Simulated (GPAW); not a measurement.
## BeSe: convergence and level of theory in optics

Settings are changed, step by step, from a base run on BeSe. The cell comes from an older database entry, whose edges can differ from later determinations, mostly by under a per cent.

Calculated with GPAW 26.7.0; DFT, PBE, plane-wave PAW (GPAW data sets), scalar-relativistic, RPA, optical limit.

Most raw output is cut from this account.

The database entry behind the starting cell differs from later determinations by our own check (about 1.3 % short), so it need not match the best structure at ambient conditions.

## Step 1: The starting structure

It takes space group F-43m (No. 216, cubic). Conventional cell: a = 5.070 Å, b = 5.070 Å, c = 5.070 Å, α = 90.00°, β = 90.00°, γ = 90.00°. Nearest to Se lie 4 Be at 2.20 Å. Nearest to Be lie 4 Se at 2.20 Å. Farther neighbours and most contacts between anions are not listed.

Coordinates:

```
Se Be
1.0
     0.00000    2.53500    2.53500
     2.53500    0.00000    2.53500
     2.53500    2.53500    0.00000
Se Be
1 1
Cartesian
  3.8025 3.8025 3.8025
  0.0000 0.0000 0.0000
```

## Step 2: Bands for the response

The response needs many more empty bands than the density does.

This step: DFT, PBE, plane-wave PAW (GPAW data sets), scalar-relativistic, bands at fixed density (GPAW 26.7.0).

Contents of nscf.py:

```python
from ase.dft.bandgap import bandgap
from gpaw import GPAW, FermiDirac

calc = GPAW('gs.gpw').fixed_density(kpts={'size': (16, 16, 16), 'gamma': True}, nbands=22, convergence={'bands': 16},
                                    occupations=FermiDirac(0.001), txt='nscf.txt')
print('gap (eV)', bandgap(calc, output=None)[0])
print('direct gap (eV)', bandgap(calc, direct=True, output=None)[0])
calc.write('full.gpw', mode='all')
```

Launch:

```console
$ OMP_NUM_THREADS=1 python nscf.py
```

Elapsed: 35 s, on 1 thread of Arm Neoverse V1, shared host; peak memory 0.17 GiB.

This step gave:

```
gap on the k-mesh      : 2.528 eV
direct gap on the mesh : 4.705 eV
```

## Step 3: Dielectric function, RPA

Transitions between filled and empty bands, summed over the zone, give the optical response, so mesh, band count and broadening shape it.

The induced potential is part of this response.

This step: DFT, PBE, plane-wave PAW (GPAW data sets), scalar-relativistic, RPA, optical limit (GPAW 26.7.0).

Contents of df.py:

```python
from gpaw.response.df import DielectricFunction

df = DielectricFunction('full.gpw', frequencies={'type': 'nonlinear', 'domega0': 0.03, 'omega2': 8},
                        ecut=50,
                        eta=0.05,
                        nbands=16,
                        txt='df.txt')
for direction in ['x']:
    df.get_dielectric_function(xc='RPA', direction=direction, filename=f'df_{direction}.csv')
```

Launch:

```console
$ OMP_NUM_THREADS=1 python df.py
```

It took 5.7 s on 1 thread; peak memory 0.18 GiB.

This step gave:

```
electronic dielectric constant ε∞, mean over x, y and z (by symmetry where fewer were run) : 5.648
```

The Im ε, E ∥ x has structure finer than the step of the table below, so its rows give means over 0.5 eV, whole bins alone (the curve runs from 0 to 19.9 eV). Peaks (eV: height): 6.33: 21.2, 6.71: 18.3, 7.85: 10.8.

Sum at mesh points, not converged in k; values under the direct gap are tails of Lorentzian lines. The Im ε, E ∥ x by photon energy; means over each step:

photon energy (eV), Im ε, E ∥ x and a bar:
```
      0.5        0.0 
      1.0        0.0 
      1.5        0.0 
      2.0        0.0 
      2.5        0.0 
      3.0        0.1 
      3.5        0.1 
      4.0        0.1 
      4.5        0.4 #
      5.0        3.1 #####
      5.5        8.4 ###############
      6.0       14.1 #########################
      6.5       17.1 ##############################
      7.0       10.3 ##################
      7.5        9.2 ################
      8.0        7.7 ##############
      8.5        6.3 ###########
      9.0        3.7 #######
      9.5        3.9 #######
     10.0        3.4 ######
     10.5        1.8 ###
     11.0        2.2 ####
     11.5        2.1 ####
     12.0        1.7 ###
     12.5        1.4 ##
     13.0        1.5 ###
     13.5        1.2 ##
     14.0        1.1 ##
     14.5        0.9 ##
     15.0        0.8 #
     15.5        0.6 #
     16.0        0.8 #
     16.5        0.6 #
     17.0        0.5 #
     17.5        0.6 #
     18.0        0.5 #
     18.5        0.5 #
     19.0        0.4 #
     19.5        0.5 #
```

## Step 4: Long-range kernel, α = 0.35 with scissors of 1 eV

The long-range kernel −α/q² adds an attraction of electron and hole with one typed parameter; it suits continuum excitons, not bound series.

This step: DFT, PBE, plane-wave PAW (GPAW data sets), scalar-relativistic, linear-response TDDFT with the long-range kernel, α = 0.35, optical limit (GPAW 26.7.0).

df.py: that of step 3 with these lines changed.

```diff
@@ -6,4 +6,5 @@
                         nbands=16,
+                        eshift=1,
                         txt='df.txt')
 for direction in ['x']:
-    df.get_dielectric_function(xc='RPA', direction=direction, filename=f'df_{direction}.csv')
+    df.get_dielectric_function(xc='LR0.35', direction=direction, filename=f'df_{direction}.csv')
```

Launch:

```console
$ OMP_NUM_THREADS=1 python df.py
```

Wall time 5.7 s (1 thread); peak memory 0.18 GiB.

Numbers from this step:

| Property | Result |
| --- | --- |
| electronic dielectric constant ε∞, mean over x, y and z (by symmetry where fewer were run) | 5.645 |

The Im ε has structure finer than the step of the table below, so its rows give means over 0.5 eV, whole bins alone (the curve runs from 0 to 19.9 eV). Peaks (eV: height): base run 6.33: 21.2, 6.71: 18.3, 7.85: 10.8; long-range kernel, α = 0.35 with scissors of 1 eV 7.10: 22.6.

The runs together. Im ε against photon energy; means over each step:

| photon energy (eV) | base run | long-range kernel, α = 0.35 with scissors of 1 eV |
| --- | --- | --- |
| 0.5 | 0.00497 | 0.00415 |
| 1.0 | 0.0103 | 0.00855 |
| 1.5 | 0.0165 | 0.0135 |
| 2.0 | 0.0243 | 0.0194 |
| 2.5 | 0.0348 | 0.0270 |
| 3.0 | 0.0503 | 0.0371 |
| 3.5 | 0.0759 | 0.0516 |
| 4.0 | 0.128 | 0.0745 |
| 4.5 | 0.386 | 0.115 |
| 5.0 | 3.12 | 0.207 |
| 5.5 | 8.36 | 0.743 |
| 6.0 | 14.1 | 6.98 |
| 6.5 | 17.1 | 18.0 |
| 7.0 | 10.3 | 20.7 |
| 7.5 | 9.16 | 15.1 |
| 8.0 | 7.73 | 7.72 |
| 8.5 | 6.30 | 7.92 |
| 9.0 | 3.71 | 5.86 |
| 9.5 | 3.90 | 4.98 |
| 10.0 | 3.43 | 3.01 |
| 10.5 | 1.76 | 3.31 |
| 11.0 | 2.24 | 2.80 |
| 11.5 | 2.12 | 1.51 |
| 12.0 | 1.67 | 1.99 |
| 12.5 | 1.39 | 1.87 |
| 13.0 | 1.45 | 1.47 |
| 13.5 | 1.20 | 1.25 |
| 14.0 | 1.05 | 1.32 |
| 14.5 | 0.927 | 1.09 |
| 15.0 | 0.836 | 0.966 |
| 15.5 | 0.638 | 0.855 |
| 16.0 | 0.753 | 0.769 |
| 16.5 | 0.579 | 0.599 |
| 17.0 | 0.516 | 0.707 |
| 17.5 | 0.560 | 0.544 |
| 18.0 | 0.490 | 0.492 |
| 18.5 | 0.466 | 0.535 |
| 19.0 | 0.422 | 0.467 |
| 19.5 | 0.487 | 0.449 |

ε∞ stays at 5.65, at about the same cost with the bands' step included (this step alone took 5.7 s, against 5.7 s). Kernel and scissors change together here, so their effects are mixed.

## Step 5: A changed input

In this try the input is made faulty on purpose, to show what that does.

This step: DFT, PBE, plane-wave PAW (GPAW data sets), scalar-relativistic, RPA, optical limit (GPAW 26.7.0).

Contents of df.py:

```python
from gpaw.response.df import DielectricFunction

df = DielectricFunction('full.gpw', frequencies={'type': 'nonlinear', 'domega0': 0.03, 'omega2': 8},
                        ecut=50,
                        eta=0.05,
                        nbands=76,
                        txt='df.txt')
for direction in ['x']:
    df.get_dielectric_function(xc='RPA', direction=direction, filename=f'df_{direction}.csv')
```

Launch:

```console
$ OMP_NUM_THREADS=1 python df.py
```

It took 1.4 s on 1 thread; peak memory 0.12 GiB.

The run ended with an error.

The fault put into the input: more bands than the ground-state file holds.

The cure is to go back to the base run's input.

## Step 6: Scissors of 2 eV

A scissors shift moves all empty bands up rigidly, as a cheap stand-in for the quasiparticle correction.

df.py: that of step 5 with these lines changed.

```diff
@@ -5,3 +5,4 @@
                         eta=0.05,
-                        nbands=76,
+                        nbands=16,
+                        eshift=2,
                         txt='df.txt')
```

Launch:

```console
$ OMP_NUM_THREADS=1 python df.py
```

Wall time 5.8 s (1 thread); peak memory 0.18 GiB.

This step gave:

| Item | Value |
| --- | --- |
| electronic dielectric constant ε∞, mean over x, y and z (by symmetry where fewer were run) | 4.676 |

The Im ε has structure finer than the step of the table below, so its rows give means over 1 eV, whole bins alone (the curve runs from 0 to 19.9 eV). Peaks (eV: height): base run 6.3: 21.2, 6.7: 18.3, 7.8: 10.8; scissors of 2 eV 8.3: 20.9, 8.7: 18.2, 9.9: 11.1.

The runs together. Table of Im ε by photon energy; means over each step:

| photon energy (eV) | base run | scissors of 2 eV |
| --- | --- | --- |
| 1 | 0.0104 | 0.00459 |
| 2 | 0.0246 | 0.0100 |
| 3 | 0.0515 | 0.0175 |
| 4 | 0.141 | 0.0300 |
| 5 | 3.31 | 0.0557 |
| 6 | 14.1 | 0.145 |
| 7 | 11.3 | 3.33 |
| 8 | 7.96 | 14.2 |
| 9 | 4.30 | 11.4 |
| 10 | 3.20 | 8.05 |
| 11 | 2.05 | 4.38 |
| 12 | 1.74 | 3.26 |
| 13 | 1.38 | 2.09 |
| 14 | 1.04 | 1.78 |
| 15 | 0.794 | 1.42 |
| 16 | 0.692 | 1.07 |
| 17 | 0.540 | 0.818 |
| 18 | 0.503 | 0.712 |
| 19 | 0.449 | 0.556 |

ε∞ goes from 5.65 to 4.68, at about the same cost with the bands' step included (this step alone took 5.8 s, against 5.7 s).

## Step 7: Fewer bands

Transitions reach only as high as the empty bands summed, and the bands left out also lower the static response.

df.py: that of step 6 with these lines changed.

```diff
@@ -5,4 +5,3 @@
                         eta=0.05,
-                        nbands=16,
-                        eshift=2,
+                        nbands=8,
                         txt='df.txt')
```

Launch:

```console
$ OMP_NUM_THREADS=1 python df.py
```

The job ended after 4 s (1 thread; peak memory 0.18 GiB).

Read-outs, printed or worked out from the files:

* electronic dielectric constant ε∞, mean over x, y and z (by symmetry where fewer were run): 5.555

The runs together. Im ε against photon energy; read off at these points:

| photon energy (eV) | base run | fewer bands |
| --- | --- | --- |
| 0.0 | 0 | 0 |
| 1.0 | 0.0103 | 0.0103 |
| 2.0 | 0.0242 | 0.0241 |
| 3.0 | 0.0499 | 0.0495 |
| 4.0 | 0.125 | 0.123 |
| 5.0 | 3.04 | 3.00 |
| 6.0 | 13.4 | 13.1 |
| 6.3 | 19.0 | 18.5 |
| 6.7 | 17.9 | 17.8 |
| 7.0 | 8.18 | 8.16 |
| 7.8 | 10.1 | 10.2 |
| 8.0 | 6.94 | 7.38 |
| 8.5 | 7.49 | 7.93 |
| 9.0 | 3.80 | - |
| 10.0 | 4.01 | - |
| 11.0 | 2.31 | - |
| 12.0 | 1.38 | - |
| 13.0 | 1.54 | - |
| 14.0 | 1.14 | - |
| 15.0 | 0.920 | - |
| 16.0 | 0.769 | - |
| 17.0 | 0.522 | - |
| 18.0 | 0.445 | - |
| 19.0 | 0.384 | - |

ε∞ goes from 5.65 to 5.56, at about the same cost with the bands' step included (this step alone took 4 s, against 5.7 s).

## Step 8: Cost and result

Missteps, static runs and runs along another axis are left out of this table.

Times include the step that made the bands; memory is that of the last step alone.

Times are for 1 thread of Arm Neoverse V1, shared host. Results by setting:

| no. | run | electronic dielectric constant ε∞, mean over x, y and z (by symmetry where fewer were run) | time | memory (GiB) |
| --- | --- | --- | --- | --- |
| 1 | dielectric function, RPA | 5.648 | 41 s | 0.18 |
| 2 | long-range kernel, α = 0.35 with scissors of 1 eV | 5.645 | 41 s | 0.18 |
| 3 | scissors of 2 eV | 4.676 | 41 s | 0.18 |
| 4 | fewer bands | 5.555 | 39 s | 0.18 |

## Step 9: Outcome

| Property | Result |
| --- | --- |
| electronic dielectric constant ε∞, mean over x, y and z (by symmetry where fewer were run) (RPA) | 5.65 |

In words: ε∞, missteps apart, moves most in “scissors of 2 eV” (-17 %) and “fewer bands” (-2 %). It changes by under 1 % in “long-range kernel, α = 0.35 with scissors of 1 eV”. On the mesh the gap is 2.53 eV and the least direct gap 4.70 eV, so on this mesh the band edges lie at different points. Across the runs of step 8 the electronic dielectric constant ε∞, mean over x, y and z (by symmetry where fewer were run) runs from 4.68 (scissors of 2 eV) to 5.65 (dielectric function, RPA). In the base spectrum excitons and phonon-assisted transitions are missing; PBE gaps are as a rule too small, which pulls the onset down and ε∞ up. Long-range and bootstrap kernels model the attraction of electron and hole only roughly. In the base run the sum runs over mesh points 0.13 Å⁻¹ apart with no interpolation, so peaks are partly noise of the mesh and static values carry its error. Besides steps told in other documents, this task had 1 run with a known fault of program or setting; those not told in a step above aren't shown.

[Machine, clock and banner lines and Python warnings are left out of the logs.]

[Logs are printed without paths, hosts, clocks, repeated set-up lines and the standing remarks that a program may print on its own settings, such as how far it seeks lower states.]

[Hosts, paths, dates, database ids (printed as entryN), source tags and the programs' standing remarks are cut or masked in the printed files.]
